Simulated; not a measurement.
# Collinear magnetic orders of CuWO4, part 2 of 3

Does CuWO4 prefer parallel or opposed moments?

Plane-wave spin-polarised DFT; first run at PBE with U = 6 eV on Cu d; each input names its own settings.

So far, largest site moment (μB): step 2 (run 1 (ferro ++)) 0.706; step 3 (start 2: antiferro +−) 0.699.

### 4. Run 3 (antiferro q=(0,1/2,0) +−−+)

Level of this step: PBE with U = 6 eV on Cu d; plane-wave spin-polarised DFT, collinear, default PAW files, self-consistent single point.

Wavevectors q are in fractions of the reciprocal vectors of the first cell as typed.

The shells start from the occupation matrices of the lowest run so far, in the hope that the orders share one orbital state.

The cell is doubled to 24 atoms to hold this order.

input.yaml

```yaml
crystal:
  lattice:
    - [4.6964, 0.0, 0.0]
    - [0.4149691324, 9.7383627196, 0.0]
    - [0.7315390857, 0.1347758051, 5.7810405412]
  atoms:
    - { symbol: Cu, position: [0.4962, 0.3819, 0.6621], spin: 1.0 }
    - { symbol: Cu, position: [0.4962, 0.8819, 0.6621], spin: -1.0 }
    - { symbol: Cu, position: [0.5038, 0.1181, 0.3379], spin: -1.0 }
    - { symbol: Cu, position: [0.5038, 0.6181, 0.3379], spin: 1.0 }
    - { symbol: W, position: [0.0166, 0.3665, 0.1745] }
    - { symbol: W, position: [0.0166, 0.8665, 0.1745] }
    - { symbol: W, position: [0.9834, 0.1335, 0.8255] }
    - { symbol: W, position: [0.9834, 0.6335, 0.8255] }
    - { symbol: O, position: [0.2481, 0.29145, 0.3556] }
    - { symbol: O, position: [0.2481, 0.79145, 0.3556] }
    - { symbol: O, position: [0.7519, 0.20855, 0.6444] }
    - { symbol: O, position: [0.7519, 0.70855, 0.6444] }
    - { symbol: O, position: [0.2243, 0.2838, 0.8769] }
    - { symbol: O, position: [0.2243, 0.7838, 0.8769] }
    - { symbol: O, position: [0.7757, 0.2162, 0.1231] }
    - { symbol: O, position: [0.7757, 0.7162, 0.1231] }
    - { symbol: O, position: [0.7293, 0.4522, 0.3859] }
    - { symbol: O, position: [0.7293, 0.9522, 0.3859] }
    - { symbol: O, position: [0.2707, 0.0478, 0.6141] }
    - { symbol: O, position: [0.2707, 0.5478, 0.6141] }
    - { symbol: O, position: [0.7845, 0.4744, 0.9036] }
    - { symbol: O, position: [0.7845, 0.9744, 0.9036] }
    - { symbol: O, position: [0.2155, 0.0256, 0.0964] }
    - { symbol: O, position: [0.2155, 0.5256, 0.0964] }
magnetization:
  spin_polarized: true
kpoints:
  mp_grid: { grid: [6, 3, 6] }
hamiltonian:
  xc: pbe
  hubbard:
    occupation_matrices:
      a0_more:
        matrix:
          - [0.994, -0.0012, -0.0005, -0.0016, -0.0037]
          - [-0.0012, 0.9908, -0.0042, -0.0001, -0.0015]
          - [-0.0005, -0.0042, 0.993, 0.0008, -0.0003]
          - [-0.0016, -0.0001, 0.0008, 0.9951, -0.0023]
          - [-0.0037, -0.0015, -0.0003, -0.0023, 0.991]
      a0_less:
        matrix:
          - [0.8505, -0.138, -0.0789, -0.0831, -0.2126]
          - [-0.138, 0.8598, -0.0794, -0.0775, -0.2002]
          - [-0.0789, -0.0794, 0.9497, -0.0435, -0.1141]
          - [-0.0831, -0.0775, -0.0435, 0.9491, -0.1206]
          - [-0.2126, -0.2002, -0.1141, -0.1206, 0.6872]
      a1_more:
        matrix:
          - [0.994, -0.0012, -0.0005, -0.0016, -0.0037]
          - [-0.0012, 0.9908, -0.0042, -0.0001, -0.0015]
          - [-0.0005, -0.0042, 0.993, 0.0008, -0.0003]
          - [-0.0016, -0.0001, 0.0008, 0.9951, -0.0023]
          - [-0.0037, -0.0015, -0.0003, -0.0023, 0.991]
      a1_less:
        matrix:
          - [0.8505, -0.138, -0.0789, -0.0831, -0.2126]
          - [-0.138, 0.8598, -0.0794, -0.0775, -0.2002]
          - [-0.0789, -0.0794, 0.9497, -0.0435, -0.1141]
          - [-0.0831, -0.0775, -0.0435, 0.9491, -0.1206]
          - [-0.2126, -0.2002, -0.1141, -0.1206, 0.6872]
    sites:
      - { site: 0, l: d, u_eff: 6.0, starting_ns: [{ spin: up, occupation_matrix: a0_more }, { spin: down, occupation_matrix: a0_less }] }
      - { site: 1, l: d, u_eff: 6.0, starting_ns: [{ spin: up, occupation_matrix: a0_less }, { spin: down, occupation_matrix: a0_more }] }
      - { site: 2, l: d, u_eff: 6.0, starting_ns: [{ spin: up, occupation_matrix: a1_less }, { spin: down, occupation_matrix: a1_more }] }
      - { site: 3, l: d, u_eff: 6.0, starting_ns: [{ spin: up, occupation_matrix: a1_more }, { spin: down, occupation_matrix: a1_less }] }
scf:
  occupations: { method: fermi_dirac, width: 0.02 }
  lower_state_search: "off"
checkpoint:
  write: ground.run
  compress: false
  write_wavefunctions: false
  write_every: 100000
```

Started as:

```console
dft run input.yaml --threads 4 --pin off --max-ram 15360MiB --backend cpu --events-out ev --progress --plain --runs-dir out
```

Numbers of over 12 decimals in the logs are rounded to 6 here.

What it wrote:

```text
[...]
Crystal: 24 atoms, lattice volume = 264.397 Å³
Basis set: ecut = 420 eV, 5157 PW (Γ)
Bands: 140, of which v1, the nominal top of the filled ones, is band 114 counted from 1 (113 counted from 0)
Symmetry: 2 space group operations
[...]
k-points: 56 of 108
[...]
Starting moments: Σ|m| = 4 μB on 4 of 24 sites
[...]
Free energy (F): -77112.731741 eV
[...]
Internal energy: -77112.731741 eV  (E = F + TS)
E sigma→0 (E₀):  -77112.731741 eV
Fermi energy:    10.197438 eV
[...]
--- Specified on-site occupations, and those of the state reported ---
  electrons in the specified blocks: 37.0408 specified, 37.0343 found
[...]
Occupation matrices written to <dir>
[key lines of the parts left out:]
SCF converged after 17 iterations
Magnetization: 0.0000 μB (114.0000 up, 114.0000 down)
```

Wall time 78 s (4 threads of Arm Neoverse V1, shared host); peak memory 3.3 GiB; 5.1 min of CPU time.

Site moment by atom:

| atom | site moment (μB) |
| --- | --- |
| Cu1 | 0.700 |
| Cu2 | -0.700 |
| Cu3 | -0.700 |
| Cu4 | 0.700 |
| W5 | -0.002 |
| W6 | 0.002 |
| W7 | 0.002 |
| W8 | -0.002 |
| O9 | -0.030 |
| O10 | 0.030 |
| O11 | 0.030 |
| O12 | -0.030 |
| O13 | 0.037 |
| O14 | -0.037 |
| O15 | -0.037 |
| O16 | 0.037 |
| O17 | 0.106 |
| O18 | -0.106 |
| O19 | -0.106 |
| O20 | 0.106 |
| O21 | 0.003 |
| O22 | -0.003 |
| O23 | -0.003 |
| O24 | 0.003 |

The run ends antiferromagnetic, with moments up to 0.700 μB, 1.33 meV an atom below the first run in free energy.

### 5. Start 4: antiferro q=(1/2,0,0) +−−+

A self-consistent run from these starting moments shows which magnetic state they lead to.

The shells start from the occupation matrices of the lowest run so far, in the hope that the orders share one orbital state.

The cell is doubled to 24 atoms to hold this order.

This run holds the same structure in another cell (a 4.696 → 9.393 Å, b 9.747 → 4.874 Å).

input.yaml

```yaml
crystal:
  lattice:
    - [9.3928, 0.0, 0.0]
    - [0.2074845662, 4.8691813598, 0.0]
    - [0.7315390857, 0.1347758051, 5.7810405412]
  atoms:
    - { symbol: Cu, position: [0.2481, 0.7638, 0.6621], spin: 1.0 }
    - { symbol: Cu, position: [0.7481, 0.7638, 0.6621], spin: -1.0 }
    - { symbol: Cu, position: [0.2519, 0.2362, 0.3379], spin: -1.0 }
    - { symbol: Cu, position: [0.7519, 0.2362, 0.3379], spin: 1.0 }
    - { symbol: W, position: [0.0083, 0.733, 0.1745] }
    - { symbol: W, position: [0.5083, 0.733, 0.1745] }
    - { symbol: W, position: [0.4917, 0.267, 0.8255] }
    - { symbol: W, position: [0.9917, 0.267, 0.8255] }
    - { symbol: O, position: [0.12405, 0.5829, 0.3556] }
    - { symbol: O, position: [0.62405, 0.5829, 0.3556] }
    - { symbol: O, position: [0.37595, 0.4171, 0.6444] }
    - { symbol: O, position: [0.87595, 0.4171, 0.6444] }
    - { symbol: O, position: [0.11215, 0.5676, 0.8769] }
    - { symbol: O, position: [0.61215, 0.5676, 0.8769] }
    - { symbol: O, position: [0.38785, 0.4324, 0.1231] }
    - { symbol: O, position: [0.88785, 0.4324, 0.1231] }
    - { symbol: O, position: [0.36465, 0.9044, 0.3859] }
    - { symbol: O, position: [0.86465, 0.9044, 0.3859] }
    - { symbol: O, position: [0.13535, 0.0956, 0.6141] }
    - { symbol: O, position: [0.63535, 0.0956, 0.6141] }
    - { symbol: O, position: [0.39225, 0.9488, 0.9036] }
    - { symbol: O, position: [0.89225, 0.9488, 0.9036] }
    - { symbol: O, position: [0.10775, 0.0512, 0.0964] }
    - { symbol: O, position: [0.60775, 0.0512, 0.0964] }
magnetization:
  spin_polarized: true
kpoints:
  mp_grid: { grid: [3, 6, 6] }
hamiltonian:
  xc: pbe
  hubbard:
    occupation_matrices:
      a0_more:
        matrix:
          - [0.994, -0.0012, -0.0005, -0.0017, -0.0037]
          - [-0.0012, 0.9908, -0.0042, -0.0001, -0.0015]
          - [-0.0005, -0.0042, 0.9929, 0.0008, -0.0003]
          - [-0.0017, -0.0001, 0.0008, 0.9951, -0.0023]
          - [-0.0037, -0.0015, -0.0003, -0.0023, 0.9909]
      a0_less:
        matrix:
          - [0.8493, -0.1384, -0.0786, -0.0836, -0.2138]
          - [-0.1384, 0.8601, -0.0788, -0.0776, -0.2003]
          - [-0.0786, -0.0788, 0.9505, -0.0433, -0.1136]
          - [-0.0836, -0.0776, -0.0433, 0.9488, -0.1211]
          - [-0.2138, -0.2003, -0.1136, -0.1211, 0.6862]
      a1_more:
        matrix:
          - [0.994, -0.0012, -0.0005, -0.0017, -0.0037]
          - [-0.0012, 0.9908, -0.0042, -0.0001, -0.0015]
          - [-0.0005, -0.0042, 0.9929, 0.0008, -0.0003]
          - [-0.0017, -0.0001, 0.0008, 0.9951, -0.0023]
          - [-0.0037, -0.0015, -0.0003, -0.0023, 0.9909]
      a1_less:
        matrix:
          - [0.8493, -0.1384, -0.0786, -0.0836, -0.2138]
          - [-0.1384, 0.8601, -0.0788, -0.0776, -0.2003]
          - [-0.0786, -0.0788, 0.9505, -0.0433, -0.1136]
          - [-0.0836, -0.0776, -0.0433, 0.9488, -0.1211]
          - [-0.2138, -0.2003, -0.1136, -0.1211, 0.6862]
    sites:
      - { site: 0, l: d, u_eff: 6.0, starting_ns: [{ spin: up, occupation_matrix: a0_more }, { spin: down, occupation_matrix: a0_less }] }
      - { site: 1, l: d, u_eff: 6.0, starting_ns: [{ spin: up, occupation_matrix: a0_less }, { spin: down, occupation_matrix: a0_more }] }
      - { site: 2, l: d, u_eff: 6.0, starting_ns: [{ spin: up, occupation_matrix: a1_less }, { spin: down, occupation_matrix: a1_more }] }
      - { site: 3, l: d, u_eff: 6.0, starting_ns: [{ spin: up, occupation_matrix: a1_more }, { spin: down, occupation_matrix: a1_less }] }
scf:
  occupations: { method: fermi_dirac, width: 0.02 }
  lower_state_search: "off"
checkpoint:
  write: ground.run
  compress: false
  write_wavefunctions: false
  write_every: 100000
```

What it wrote:

```text
[...]
Crystal: 24 atoms, lattice volume = 264.397 Å³
Basis set: ecut = 420 eV, 5155 PW (Γ)
Bands: 140, of which v1, the nominal top of the filled ones, is band 114 counted from 1 (113 counted from 0)
Symmetry: 2 space group operations
[...]
k-points: 56 of 108
[...]
Starting moments: Σ|m| = 4 μB on 4 of 24 sites
[...]
Free energy (F): -77112.700200 eV
[...]
Internal energy: -77112.700200 eV  (E = F + TS)
E sigma→0 (E₀):  -77112.700200 eV
Fermi energy:    10.088042 eV
[...]
--- Specified on-site occupations, and those of the state reported ---
  electrons in the specified blocks: 37.0344 specified, 37.0286 found
[...]
Occupation matrices written to <dir>
[key lines of the parts left out:]
SCF converged after 17 iterations
Magnetization: 0.0000 μB (114.0000 up, 114.0000 down)
```

Wall time 81 s (4 threads); peak memory 3.3 GiB.

The run ends antiferromagnetic, with moments up to 0.703 μB.

### 6. Order 5, typed as antiferro q=(1/2,0,0) +−+−

The shells start from the occupation matrices of the lowest run so far, in the hope that the orders share one orbital state.

The cell is doubled to 24 atoms to hold this order.

Changes to input.yaml since step 5:

```diff
@@ -8,4 +8,4 @@
     - { symbol: Cu, position: [0.7481, 0.7638, 0.6621], spin: -1.0 }
-    - { symbol: Cu, position: [0.2519, 0.2362, 0.3379], spin: -1.0 }
-    - { symbol: Cu, position: [0.7519, 0.2362, 0.3379], spin: 1.0 }
+    - { symbol: Cu, position: [0.2519, 0.2362, 0.3379], spin: 1.0 }
+    - { symbol: Cu, position: [0.7519, 0.2362, 0.3379], spin: -1.0 }
     - { symbol: W, position: [0.0083, 0.733, 0.1745] }
@@ -69,4 +69,4 @@
       - { site: 1, l: d, u_eff: 6.0, starting_ns: [{ spin: up, occupation_matrix: a0_less }, { spin: down, occupation_matrix: a0_more }] }
-      - { site: 2, l: d, u_eff: 6.0, starting_ns: [{ spin: up, occupation_matrix: a1_less }, { spin: down, occupation_matrix: a1_more }] }
-      - { site: 3, l: d, u_eff: 6.0, starting_ns: [{ spin: up, occupation_matrix: a1_more }, { spin: down, occupation_matrix: a1_less }] }
+      - { site: 2, l: d, u_eff: 6.0, starting_ns: [{ spin: up, occupation_matrix: a1_more }, { spin: down, occupation_matrix: a1_less }] }
+      - { site: 3, l: d, u_eff: 6.0, starting_ns: [{ spin: up, occupation_matrix: a1_less }, { spin: down, occupation_matrix: a1_more }] }
 scf:
```

What it wrote:

```text
[...]
Crystal: 24 atoms, lattice volume = 264.397 Å³
Basis set: ecut = 420 eV, 5155 PW (Γ)
Bands: 140, of which v1, the nominal top of the filled ones, is band 114 counted from 1 (113 counted from 0)
Symmetry: 2 space group operations
[...]
k-points: 56 of 108
[...]
Starting moments: Σ|m| = 4 μB on 4 of 24 sites
[...]
Free energy (F): -77112.736687 eV
[...]
Internal energy: -77112.736687 eV  (E = F + TS)
E sigma→0 (E₀):  -77112.736687 eV
Fermi energy:    10.216842 eV
[...]
--- Specified on-site occupations, and those of the state reported ---
  electrons in the specified blocks: 37.0344 specified, 37.0373 found
[...]
Occupation matrices written to <dir>
[key lines of the parts left out:]
SCF converged after 17 iterations
Magnetization: 0.0000 μB (114.0000 up, 114.0000 down)
```

Run time: 81 s. Hardware: 4 threads; peak memory 3.4 GiB; 5.3 min of CPU time.

The run ends antiferromagnetic, with moments up to 0.699 μB, 1.54 meV an atom below the first run in free energy.

### 7. Order 6, typed as antiferro q=(0,1/2,0) +−−+

An open shell under U can end in several orbital states, so this order is run again from the occupation matrices of the lowest run so far.

input.yaml

```yaml
crystal:
  lattice:
    - [4.6964, 0.0, 0.0]
    - [0.4149691324, 9.7383627196, 0.0]
    - [0.7315390857, 0.1347758051, 5.7810405412]
  atoms:
    - { symbol: Cu, position: [0.4962, 0.3819, 0.6621], spin: 1.0 }
    - { symbol: Cu, position: [0.4962, 0.8819, 0.6621], spin: -1.0 }
    - { symbol: Cu, position: [0.5038, 0.1181, 0.3379], spin: -1.0 }
    - { symbol: Cu, position: [0.5038, 0.6181, 0.3379], spin: 1.0 }
    - { symbol: W, position: [0.0166, 0.3665, 0.1745] }
    - { symbol: W, position: [0.0166, 0.8665, 0.1745] }
    - { symbol: W, position: [0.9834, 0.1335, 0.8255] }
    - { symbol: W, position: [0.9834, 0.6335, 0.8255] }
    - { symbol: O, position: [0.2481, 0.29145, 0.3556] }
    - { symbol: O, position: [0.2481, 0.79145, 0.3556] }
    - { symbol: O, position: [0.7519, 0.20855, 0.6444] }
    - { symbol: O, position: [0.7519, 0.70855, 0.6444] }
    - { symbol: O, position: [0.2243, 0.2838, 0.8769] }
    - { symbol: O, position: [0.2243, 0.7838, 0.8769] }
    - { symbol: O, position: [0.7757, 0.2162, 0.1231] }
    - { symbol: O, position: [0.7757, 0.7162, 0.1231] }
    - { symbol: O, position: [0.7293, 0.4522, 0.3859] }
    - { symbol: O, position: [0.7293, 0.9522, 0.3859] }
    - { symbol: O, position: [0.2707, 0.0478, 0.6141] }
    - { symbol: O, position: [0.2707, 0.5478, 0.6141] }
    - { symbol: O, position: [0.7845, 0.4744, 0.9036] }
    - { symbol: O, position: [0.7845, 0.9744, 0.9036] }
    - { symbol: O, position: [0.2155, 0.0256, 0.0964] }
    - { symbol: O, position: [0.2155, 0.5256, 0.0964] }
magnetization:
  spin_polarized: true
kpoints:
  mp_grid: { grid: [6, 3, 6] }
hamiltonian:
  xc: pbe
  hubbard:
    occupation_matrices:
      a0_more:
        matrix:
          - [0.9939, -0.0013, -0.0005, -0.0017, -0.0037]
          - [-0.0013, 0.9907, -0.0042, -0.0001, -0.0015]
          - [-0.0005, -0.0042, 0.9929, 0.0008, -0.0004]
          - [-0.0017, -0.0001, 0.0008, 0.9951, -0.0023]
          - [-0.0037, -0.0015, -0.0004, -0.0023, 0.9908]
      a0_less:
        matrix:
          - [0.8499, -0.1383, -0.0787, -0.0832, -0.2132]
          - [-0.1383, 0.8598, -0.0791, -0.0775, -0.2005]
          - [-0.0787, -0.0791, 0.9501, -0.0433, -0.1138]
          - [-0.0832, -0.0775, -0.0433, 0.9491, -0.1206]
          - [-0.2132, -0.2005, -0.1138, -0.1206, 0.6868]
      a1_more:
        matrix:
          - [0.9939, -0.0013, -0.0005, -0.0017, -0.0037]
          - [-0.0013, 0.9907, -0.0042, -0.0001, -0.0015]
          - [-0.0005, -0.0042, 0.9929, 0.0008, -0.0004]
          - [-0.0017, -0.0001, 0.0008, 0.9951, -0.0023]
          - [-0.0037, -0.0015, -0.0004, -0.0023, 0.9908]
      a1_less:
        matrix:
          - [0.8499, -0.1383, -0.0787, -0.0832, -0.2132]
          - [-0.1383, 0.8598, -0.0791, -0.0775, -0.2005]
          - [-0.0787, -0.0791, 0.9501, -0.0433, -0.1138]
          - [-0.0832, -0.0775, -0.0433, 0.9491, -0.1206]
          - [-0.2132, -0.2005, -0.1138, -0.1206, 0.6868]
    sites:
      - { site: 0, l: d, u_eff: 6.0, starting_ns: [{ spin: up, occupation_matrix: a0_more }, { spin: down, occupation_matrix: a0_less }] }
      - { site: 1, l: d, u_eff: 6.0, starting_ns: [{ spin: up, occupation_matrix: a0_less }, { spin: down, occupation_matrix: a0_more }] }
      - { site: 2, l: d, u_eff: 6.0, starting_ns: [{ spin: up, occupation_matrix: a1_less }, { spin: down, occupation_matrix: a1_more }] }
      - { site: 3, l: d, u_eff: 6.0, starting_ns: [{ spin: up, occupation_matrix: a1_more }, { spin: down, occupation_matrix: a1_less }] }
scf:
  occupations: { method: fermi_dirac, width: 0.02 }
  lower_state_search: "off"
checkpoint:
  write: ground.run
  compress: false
  write_wavefunctions: false
  write_every: 100000
```

What it wrote:

```text
[...]
Crystal: 24 atoms, lattice volume = 264.397 Å³
Basis set: ecut = 420 eV, 5157 PW (Γ)
Bands: 140, of which v1, the nominal top of the filled ones, is band 114 counted from 1 (113 counted from 0)
Symmetry: 2 space group operations
[...]
k-points: 56 of 108
[...]
Starting moments: Σ|m| = 4 μB on 4 of 24 sites
[...]
Free energy (F): -77112.731741 eV
[...]
Internal energy: -77112.731741 eV  (E = F + TS)
E sigma→0 (E₀):  -77112.731741 eV
Fermi energy:    10.197437 eV
[...]
--- Specified on-site occupations, and those of the state reported ---
  electrons in the specified blocks: 37.0364 specified, 37.0343 found
[...]
Occupation matrices written to <dir>
[key lines of the parts left out:]
SCF converged after 17 iterations
Magnetization: 0.0000 μB (114.0000 up, 114.0000 down)
```

Wall time 76 s (4 threads); peak memory 3.3 GiB; 5 min of CPU time.

The run ends antiferromagnetic, with moments up to 0.700 μB, 1.33 meV an atom below the first run in free energy.

It ends on the same state as the earlier run of this order.

[end of part 2 of 3]

[Logs and program files are shortened in this print: banners, set-up blocks, solver, clock and traceback lines can be left out without a mark of their own.]

[Logs are printed without paths, hosts, clocks, repeated set-up lines and the standing remarks that a program may print on its own settings, such as how far it seeks lower states.]

[Hosts, paths, dates, database ids (printed as entryN), source tags and the programs' standing remarks are cut or masked in the printed files.]

[Where a cell is said to come from a database of computed structures, the database is the Materials Project.]
